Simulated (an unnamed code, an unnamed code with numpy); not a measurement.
# K2Te: photoexcited carriers and the lattice, part 2 of 2

Wanted: the softening of K2Te under strong photoexcitation. The cell was relaxed beforehand at this level; its volume lies 8.1 % under that of the starting entry.

unnamed code; DFT LDA, scalar-relativistic, plane waves, PAW.

So far. Step 3 (Self-consistent run, excited electrons 0 e/cell): At this level the gap is 2.15 eV on the k-mesh of the self-consistent run, which can miss the band edges. The relaxed cell has a = 7.927 Å (conventional setting).

The database entry behind the starting cell differs from later determinations by our own check (0.1 to 0.3 % short, probably kX units), so it need not match the best structure at ambient conditions.

### Step 7. Self-consistent run, excited carriers

input.yaml

```yaml
crystal:
  lattice:
    - [0.0, 3.9633882506, 3.9633882506]
    - [3.9633882506, 0.0, 3.9633882506]
    - [3.9633882506, 3.9633882506, 0.0]
  atoms:
    - { symbol: K, position: [0.25, 0.25, 0.25] }
    - { symbol: K, position: [0.75, 0.75, 0.75] }
    - { symbol: Te, position: [0.0, 0.0, 0.0] }
kpoints:
  mp_grid: { grid: [8, 8, 8] }
hamiltonian:
  xc: lda
scf:
  occupations: { method: fermi_dirac, width: 0.026, conduction_electrons: 0.18 }
  n_extra_bands: 9
output:
  forces: true
  stress: true
  eigenvalues: true
  populations: true
```

Launch:

```bash
> dft run input.yaml --threads 4 --pin off --max-ram 8192MiB --backend cpu --events-out ev --progress --plain --runs-dir out
```

Numbers of over 12 decimals in the logs are rounded to 6 here.

The log of the run:

```text
[...]
Crystal: 3 atoms, lattice volume = 124.517 Å³
Basis set: ecut = 420 eV, 2421 PW (Γ)
Bands: 27, of which v1, the nominal top of the filled ones, is band 17 counted from 1 (16 counted from 0)
Symmetry: 48 space group operations
[...]
k-points: 29 of 512
[...]
k-point 2: bands = [... 13 lower, -5.9570, 2.1543, 2.6377, 2.6377, 5.9863, 7.6840, 7.6840, 8.5748, ... 6 higher]
  k-point 28: bands = [... 13 lower, -5.8146, 2.2156, 2.2156, 2.6581, 6.0618, 7.8685, 7.8685, 8.4836, ... 6 higher]
--- Löwdin populations: 3 sites ---
  site symbol       q [e]
     0      K      8.3921
     1      K      8.3921
     2     Te     17.0403
  spilling = 0.005161 (of n_electrons = 34.000000)
[key lines of the parts left out:]
SCF converged after 9 iterations
Free energy (F): -9822.320997 eV
Fermi energy:    4.310920 (holes 2.735805, electrons 5.886035) eV
P = ⅓ Tr σ = 0.3724 GPa (3.724 kbar)
```

Wall time 1.9 s (4 threads of Arm Neoverse V2, shared host); peak memory 0.46 GiB; 6.8 s of CPU time.

### Step 8. Phonons, excited electrons 0.18 e/cell

input.yaml, as its differences from that of step 7:

```diff
@@ -17,5 +17,5 @@
 output:
-  forces: true
-  stress: true
   eigenvalues: true
-  populations: true
+phonons:
+  method: fd
+  supercell: [1, 1, 1]
```

The log of the run:

```text
[...]
Crystal: 3 atoms, lattice volume = 124.517 Å³
Basis set: ecut = 420 eV, 2421 PW (Γ)
Bands: 27, of which v1, the nominal top of the filled ones, is band 17 counted from 1 (16 counted from 0)
Symmetry: 48 space group operations
k-points: 29 of 512
[...]
SCF iter   1: F=—  HF=-9823.089336 eV  |F-HF|=—  |Δ(HF+E_count)|=         —  Δρ=3.01e-2  dr2=1.84e0  ethr=3.10e-3  ⟨swp⟩=7.4  Hψ=4294  notcnv=0  defer=7
[...]
k-point 28: bands = [... 13 lower, -5.8146, 2.2156, 2.2156, 2.6581, 6.0617, 7.8685, 7.8685, 8.4837, ... 6 higher]
[...]
ASR residual: 4.977e-4 → 0.000e0 eV/Å²; symmetrization residual: 2.758e-4 eV/Å²
  largest component of a force at the reference: 2.3e-17 eV/Å
  ASR residual per site (eV/Å²): 2.98e-4 2.98e-4 4.98e-4
  Γ frequencies (cm⁻¹): 0.00 0.00 0.00 112.24 112.24 112.24 113.70 113.70 113.70
[...]
[key lines of the parts left out:]
SCF converged after 11 iterations
Free energy (F): -9822.320997 eV
Fermi energy:    4.310923 (holes 2.735854, electrons 5.885992) eV
```

Wall time 12 s (4 threads); peak memory 0.56 GiB.

### Step 9. Self-consistent run, excited carriers

input.yaml, the sections that differ from step 8:

```yaml
scf:
  occupations: { method: fermi_dirac, width: 0.026, conduction_electrons: 0.45 }
  n_extra_bands: 9
output:
  forces: true
  stress: true
  eigenvalues: true
  populations: true
# crystal, kpoints, hamiltonian: as in step 8
# phonons: removed
```

The log of the run:

```text
[...]
Crystal: 3 atoms, lattice volume = 124.517 Å³
Basis set: ecut = 420 eV, 2421 PW (Γ)
Bands: 27, of which v1, the nominal top of the filled ones, is band 17 counted from 1 (16 counted from 0)
Symmetry: 48 space group operations
[...]
k-points: 29 of 512
[...]
k-point 2: bands = [... 13 lower, -6.2596, 1.9602, 2.4101, 2.4101, 5.9021, 7.6444, 7.6444, 8.5142, ... 6 higher]
  k-point 28: bands = [... 13 lower, -6.1176, 2.0132, 2.0132, 2.4356, 6.0164, 7.7969, 7.7969, 8.4448, ... 6 higher]
--- Löwdin populations: 3 sites ---
  site symbol       q [e]
     0      K      8.4157
     1      K      8.4157
     2     Te     16.8695
  spilling = 0.008796 (of n_electrons = 34.000000)
[key lines of the parts left out:]
SCF converged after 10 iterations
Free energy (F): -9821.424205 eV
Fermi energy:    4.240928 (holes 2.480031, electrons 6.001824) eV
P = ⅓ Tr σ = 0.8120 GPa (8.120 kbar)
```

Run time: 2 s. Hardware: 4 threads; peak memory 0.46 GiB; 7 s of CPU time.

### Step 10. Phonons, excited electrons 0.45 e/cell

input.yaml, as its differences from that of step 9:

```diff
@@ -17,5 +17,5 @@
 output:
-  forces: true
-  stress: true
   eigenvalues: true
-  populations: true
+phonons:
+  method: fd
+  supercell: [1, 1, 1]
```

The log of the run:

```text
[...]
Crystal: 3 atoms, lattice volume = 124.517 Å³
Basis set: ecut = 420 eV, 2421 PW (Γ)
Bands: 27, of which v1, the nominal top of the filled ones, is band 17 counted from 1 (16 counted from 0)
Symmetry: 48 space group operations
k-points: 29 of 512
[...]
SCF iter   1: F=—  HF=-9822.338193 eV  |F-HF|=—  |Δ(HF+E_count)|=         —  Δρ=3.10e-2  dr2=2.23e0  ethr=3.10e-3  ⟨swp⟩=7.4  Hψ=4294  notcnv=0  defer=7
[...]
k-point 28: bands = [... 13 lower, -6.1176, 2.0132, 2.0132, 2.4356, 6.0164, 7.7969, 7.7969, 8.4448, ... 6 higher]
[...]
ASR residual: 6.314e-4 → 0.000e0 eV/Å²; symmetrization residual: 2.872e-4 eV/Å²
  largest component of a force at the reference: 2.3e-17 eV/Å
  ASR residual per site (eV/Å²): 4.05e-4 4.05e-4 6.31e-4
  Γ frequencies (cm⁻¹): 0.00 0.00 0.00 108.97 108.97 108.97 109.37 109.37 109.37
[...]
[key lines of the parts left out:]
SCF converged after 12 iterations
Free energy (F): -9821.424205 eV
Fermi energy:    4.240939 (holes 2.480058, electrons 6.001820) eV
```

Elapsed: 12 s, on 4 threads; peak memory 0.56 GiB.

### Step 11. The series

This step: DFT LDA, scalar-relativistic, plane waves, PAW (unnamed code with numpy post-processing).

At the cell of the ground state; adiabatic phonons, no LO-TO term. Series, by row:

| x electrons a cell held in the conduction bands (e/cell) | carriers (cm^-3) | pressure change (GPa) | gap between the band sets (eV) | Fermi level - valence top (eV) | largest force component (eV/Å) | highest Γ mode (cm⁻¹) | lowest optical Γ mode (cm⁻¹) | lowest mode off Γ (cm⁻¹) |
| --- | --- | --- | --- | --- | --- | --- | --- | --- |
| 0 | 0 | 0 | 2.146 | - | 0 | 117.4 | 114.5 | - |
| 0.06 | 4.82e20 | 0.194 | 2.17 | - | 0 | 115.9 | 113.5 | - |
| 0.18 | 1.45e21 | 0.379 | 2.23 | - | 0 | 113.7 | 112.2 | - |
| 0.45 | 3.61e21 | 0.819 | 2.402 | - | 0 | 109.4 | 109 | - |

The frequency by x electrons a cell held in the conduction bands:

| x electrons a cell held in the conduction bands (e/cell) | highest Γ mode (cm⁻¹) | lowest optical Γ mode (cm⁻¹) |
| --- | --- | --- |
| 0.000 | 117 | 114 |
| 0.060 | 116 | 114 |
| 0.180 | 114 | 112 |
| 0.450 | 109 | 109 |

### Step 12. What came out

```
x electrons a cell held in the conduction bands (e/cell), first and last : 0 and 0.45
carriers (cm^-3), first and last                                         : 0 and 3.61e21
pressure change (GPa), first and last                                    : 0 and 0.819
gap between the band sets (eV), first and last                           : 2.146 and 2.402
highest Γ mode (cm⁻¹), first and last                                    : 117.4 and 109.4
lowest optical Γ mode (cm⁻¹), first and last                             : 114.5 and 109
```

What this shows: With 0.45 excited electrons a cell the highest zone-centre frequency falls by 6.8 %. The highest zone-centre frequency goes from 117 to 109 cm⁻¹ at the last point. At the last point the carriers raise the mean pressure on the clamped cell by 0.8 GPa. Frequencies are ranked by size, not followed by pattern, so where modes cross a single mode can soften far more than these figures show. In the members of the series only the zone centre was solved for the phonons. The ions stay at their ground-state places. The gap column is the Kohn–Sham value and leaves out the change in screened exchange among the carriers. Electrons and holes keep separate Fermi levels, as after a light pulse and before recombination. Spin–orbit coupling is left out, which can shift and split bands of the heavier elements.

[Launcher and loader lines and one remark on files are left out of these logs.]

[Logs are printed without paths, hosts, clocks, repeated set-up lines and the standing remarks that a program may print on its own settings, such as how far it seeks lower states.]

[Hosts, paths, dates, database ids (printed as entryN), source tags and the programs' standing remarks are cut or masked in the printed files.]
